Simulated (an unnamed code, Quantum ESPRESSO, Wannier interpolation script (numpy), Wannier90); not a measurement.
# FeCo: Hall conductivities by two programs, part 2 of 2

Aim: run one cell of FeCo through two programs and see how far the Hall conductivities agree.

unnamed code, and Quantum ESPRESSO with Wannier90; PBE, plane waves, spinors with spin–orbit coupling; Wannier interpolation.

So far, Hall vector (S/cm): step 4 (Berry-phase sums) -144.

### Step 8. Wannier90

Level of this step: PBE plane-wave DFT on spinors with spin-orbit coupling, PseudoDojo norm-conserving fully relativistic potentials; Wannier functions (Wannier90).

The subspace is chosen for smoothness across the zone with the frozen states kept; with no localisation steps the functions are the projections of the trial orbitals on that subspace.

File w.win:

```
num_wann = 36
num_bands = 74
exclude_bands = 1-16
dis_win_max = 68.37
dis_froz_max = 21.41
dis_num_iter = 100
dis_conv_tol = 1e-7
dis_mix_ratio = 0.8
num_iter = 0
conv_tol = 1e-6
conv_window = 4
num_print_cycles = 50
guiding_centres = true
spinors = true
spn_formatted = true
write_u_matrices = true
begin projections
f=0.500000,0.500000,0.500000:s;p;d
f=0.000000,0.000000,0.000000:s;p;d
end projections
begin unit_cell_cart
ang
 2.85700000 0.00000000 0.00000000
 0.00000000 2.85700000 0.00000000
 0.00000000 0.00000000 2.85700000
end unit_cell_cart
begin atoms_frac
Fe 0.50000000 0.50000000 0.50000000
Co 0.00000000 0.00000000 0.00000000
end atoms_frac
mp_grid = 5 5 5
begin kpoints
 0.0000000000 0.0000000000 0.0000000000
 0.0000000000 0.0000000000 0.2000000000
 0.0000000000 0.0000000000 0.4000000000
 ... (the rest of the uniform mesh)
end kpoints
```

On the command line:

```
$ OMP_NUM_THREADS=1 mpirun -n 4 wannier90.x w > wannier90.out
```

The program printed:

```text
[excerpt: banners, tables of k-points and intermediate centres left out]
                                    SYSTEM
                                    ------
                              Lattice Vectors (Ang)
                    a_1     2.857000   0.000000   0.000000
                    a_2     0.000000   2.857000   0.000000
                    a_3     0.000000   0.000000   2.857000
                   Unit Cell Volume:      23.32012  (Ang^3)
                        Reciprocal-Space Vectors (Ang^-1)
                    b_1     2.199225   0.000000   0.000000
[...]
 All done: wannier90 exiting
```

Numbers from this step:

```yaml
gauge_invariant_spread: 19.67 Å²
diagonal_spread: 3.08e-6 Å²
off_diagonal_spread: 16.38 Å²
total_spread: 36.05 Å²
```

Interpolated by postw90 (geninterp) along a path through the zone, the model misses the run's bands near the Fermi energy by 8.3 meV r.m.s. (85 meV at most).

### Step 9. Berry-phase sums

The same sums are made on Wannier90's model.

A script takes Wannier90's subspace and gauge as they are, with no iterations of its own, and reads the exact spin matrices. Pairs of states closer than 0.02 eV are damped in the spin and orbital sums (the key broadening serves the optics alone). Meshes are rounded to multiples of the Wannier mesh, and the results are averaged over the point group, which imposes its zeros and equalities. Vectors are given as (σ_yz, σ_zx, σ_xy). The axis is that of the majority spin, which the programs print as a positive magnetization (up less down electrons); the magnetic moment of electrons points against their spin, so papers that count along it give the other sign.

File berry.in:

```
seed = w
model = wannier90
reduce_mesh = true
fermi_energy = 18.41455
temperature = 300
threads = 4
electrons = 17
moments = 1.658 1.658 1.658  1.052 1.052 1.052
meshes = 35 35 35  75 75 75  110 110 110
outer_window = 9.12 68.37
frozen_window = 9.12 21.41
broadening = 0.1
plane = -0.5 -0.5 -0.0  1 0 0  0 1 0
plane_points = 61
node_window = 0.2
node_mesh = 14
```

On the command line:

```
$ python berry.py berry.in
```

The program printed:

```text
Wannier interpolation of Berry-phase quantities

 bands 74, functions 36, k-points 125 (5 5 5), neighbours 6
 states in the outer window: 64 to 73; frozen: 20 to 24
 subspace: Omega_I = 19.6681 A^2 [...]; least singular value of the projections 2.53e-01; [...]; share on the trial orbitals 0.9804
 total spread 36.0490 A^2
   n      centre (A)                     spread (A^2)
   1    1.4285    1.4285    1.4285     1.6651
   2    1.4285    1.4285    1.4285     1.6877
   3    1.4285    1.4285    1.4285     1.5966
   4    1.4285    1.4285    1.4285     1.6213
   5    1.4285    1.4285    1.4285     1.5966
   6    1.4285    1.4285    1.4285     1.6212
[...]
sums are averaged over 12 operations of the point group (6 with time reversal)
 Fermi level of the model for 17 electrons at 300 K: 18.4167 eV (+2 meV from the typed one)
 model ready after 34 s

 anomalous Hall conductivity at the Fermi level (S/cm)
   mesh            T = 0: yz          zx          xy    |  T: yz          zx          xy       seconds   points summed
   35   35   35       -122.8      -122.8      -122.8  |      -131.1      -131.1      -131.1      35.3     42875
   75   75   75       -138.2      -138.2      -138.2  |      -130.1      -130.1      -130.1      34.0     43000
  110  110  110       -145.8      -145.8      -145.8  |      -142.2      -142.2      -142.2      99.9    128000
 mesh 35 35 35: spin Hall z:xy x:yz y:zx     446.1     446.1     446.1; orbital    1640.3    1640.3    1640.3; Nernst  -0.117  -0.117  -0.117
 mesh 75 75 75: spin Hall z:xy x:yz y:zx     389.3     389.3     389.3; orbital    1612.7    1612.7    1612.7; Nernst  -0.187  -0.187  -0.187
 mesh 110 110 110: spin Hall z:xy x:yz y:zx     419.4     419.4     419.4; orbital    1640.4    1640.4    1640.4; Nernst  -0.141  -0.141  -0.141
 largest part removed by the averaging on the shifted mesh 35 35 35 (noise of model and mesh): ahc 14, shc 90, ohc 79

 at the Fermi level, T = 300 K: states below 17.000, density of states 1.258 /eV a cell
 anomalous Nernst conductivity yz zx xy (A/(m K)):    -0.141    -0.141    -0.141
 plasma energies xx yy zz (eV):    6.287    6.287    6.287
 spin moment of the model (muB):    2.663    2.663    2.663
 orbital moment about the atoms (muB):   0.0854   0.0854   0.0854
 spin Hall conductivity ((hbar/e) S/cm); rows current, columns field
   x         0.0     -188.5      188.5
           229.2       29.5      419.4
          -229.2     -419.4      -29.5
   y       -29.5     -229.2     -419.4
           188.5        0.0     -188.5
           419.4      229.2       29.5
   z        29.5      419.4      229.2
          -419.4      -29.5     -229.2
          -188.5      188.5        0.0
 orbital (atom-centred) Hall conductivity ((hbar/e) S/cm); rows current, columns field
   x         0.0       -6.5        6.5
            -2.4       -1.2     1640.4
             2.4    -1640.4        1.2
   y         1.2        2.4    -1640.4
             6.5        0.0       -6.5
          1640.4       -2.4       -1.2
   z        -1.2     1640.4       -2.4
         -1640.4        1.2        2.4
            -6.5        6.5        0.0
[...]
curvature map on 61 x 61 points: largest |Omega| x y z (A^2)       43.4       43.4        4.2

 touching points of neighbouring bands within 0.2 eV: 12 found (5 s; the search isn't exhaustive)
    k (fractional)              lower band  E-EF (eV)  Chern number
  -0.3092   0.0000  -0.1031       19       0.200 line or unresolved
  -0.3092  -0.1031   0.0000       19       0.200 line or unresolved
  -0.1031  -0.3092   0.0000       19       0.200 line or unresolved
  -0.1031   0.0000  -0.3092       19       0.200 line or unresolved
   0.0000  -0.1031  -0.3092       19       0.200 line or unresolved
   0.0000  -0.3092  -0.1031       19       0.200 line or unresolved
   0.0617   0.3578   0.0617       19       0.109 line or unresolved
   0.3578   0.0617   0.0617       19       0.109 line or unresolved
   0.0617   0.0617   0.3578       19       0.109 line or unresolved
   0.4427  -0.0092   0.0096       20      -0.181       +1
  -0.0092   0.0096   0.4427       20      -0.181       +1
   0.0096   0.4427  -0.0092       20      -0.181       +1

 done after 217 s
```

Elapsed: 3.6 min, on 4 threads; peak memory 0.6 GiB.

The model follows the run's bands within 1.5 eV of the Fermi energy to 8.3 meV r.m.s. and 85 meV at worst, inside the 50 and 400 meV that were set as limits.

On the meshes from coarse to fine the Hall conductivity along the spin axis at 300 K reads -227, -225 and -246 S/cm. The last step changes it by about 8 %.

### Step 10. Side by side

Potentials: norm-conserving in the unnamed code, norm-conserving in Quantum ESPRESSO (the same PseudoDojo files). Cutoffs 1040 and 1115.7 eV, self-consistent meshes 7×7×7 and 7×7×7, smearing 0.05 and 0.05 eV.

```tsv
quantity	unnamed code	Quantum ESPRESSO
Hall conductivity along the spin axis (S/cm)	-250	-246
Nernst conductivity along the spin axis (A/(m K))	-0.26	-0.24
miss along the path near the Fermi energy, r.m.s. (eV)	0.005352	0.0083
```

The runs together, line yz. Table of anomalous Hall conductivity, yz by shift of the Fermi energy, zero at the neutral filling:

```tsv
shift of the Fermi energy (eV)	unnamed code (S/cm)	Quantum ESPRESSO (S/cm)
-1.50	448	448
-1.35	-20.4	-26.8
-1.20	-359	-349
-1.05	-321	-312
-0.95	-199	-166
-0.80	-148	-148
-0.65	-100	-105
-0.50	-73.5	-75.4
-0.35	-69.7	-65.5
-0.20	-154	-147
-0.05	-150	-146
0.00	-144	-142
0.05	-130	-127
0.20	29.1	26.4
0.35	-214	-204
0.50	-490	-485
0.65	-248	-162
0.80	-17.7	-2
0.95	103	80.2
1.05	-39.7	-11.7
1.20	-123	-175
1.35	-23	-10.2
1.50	-31.6	-30.2
```

### Step 11. By hand

The volume an atom is 11.66 Å³, and its cube root, d = 2.27 Å, serves as a length scale. One conductance quantum over that length gives (e²/h)/d = 3.874×10⁻⁵ S / 2.27×10⁻⁸ cm = 1707 S/cm. The computed -246 S/cm is -0.14 of that. For a sample with a resistivity of 50 μΩ cm (σ = 2×10⁴ S/cm, a value assumed for the example) the Hall angle would be -246/20000 = -1.2 %.

### Step 12. Summary of results

| Property | Result |
| --- | --- |
| Hall conductivity along the spin axis, the unnamed code | -250 S/cm |
| Hall conductivity along the spin axis, Quantum ESPRESSO | -246 S/cm |

**Reading.** The Hall conductivities, -250 and -246, differ by 1.6 % of the larger, which lies inside the last mesh step of the sums (21), so no difference between the programs is shown. A shift of the Fermi energy by ±0.1 eV moves the largest component of the unnamed-code model between -150 and -98 S/cm. Leaving out the off-diagonal position elements (the tight-binding limit) moves the Hall vector by 1.8 %. The Nernst value follows the slope of the Hall curve: the Mott formula on that slope gives -0.25 A/(m K) against -0.26 from the full integral. Over the scan the two curves (yz) lie furthest apart at a shift of 0.70 eV (-97.4 against 63.5), which is 33 % of the larger curve's peak. Both models are summed by one script on like meshes, so this tests the states and the Wannier functions, not the sum. The spin operators differ too: projected for the unnamed code, exact for Quantum ESPRESSO. The self-consistent runs give net moments of 4.55 and 4.56 μB a cell. No headline spin Hall value is taken, since the listed components don't have their spin along these moments. Only the intrinsic part is computed; wherever there are carriers, scattering adds side-jump and skew parts of either sign. The typed magnetic state was kept; it was not shown to be the lowest, and a real sample may order otherwise.

[Logs and program files are shortened in this print: banners, set-up blocks, solver, clock and traceback lines can be left out without a mark of their own.]

[Logs are printed without paths, hosts, clocks, repeated set-up lines and the standing remarks that a program may print on its own settings, such as how far it seeks lower states.]

[Hosts, paths, dates, database ids (printed as entryN), source tags and the programs' standing remarks are cut or masked in the printed files.]

[Where a cell is said to come from a database of computed structures, the database is the Materials Project.]

[Lattice constants of own cells that a recipe calls measured were typed without a cited source.]

[This study's Quantum ESPRESSO runs used version 7.5.]
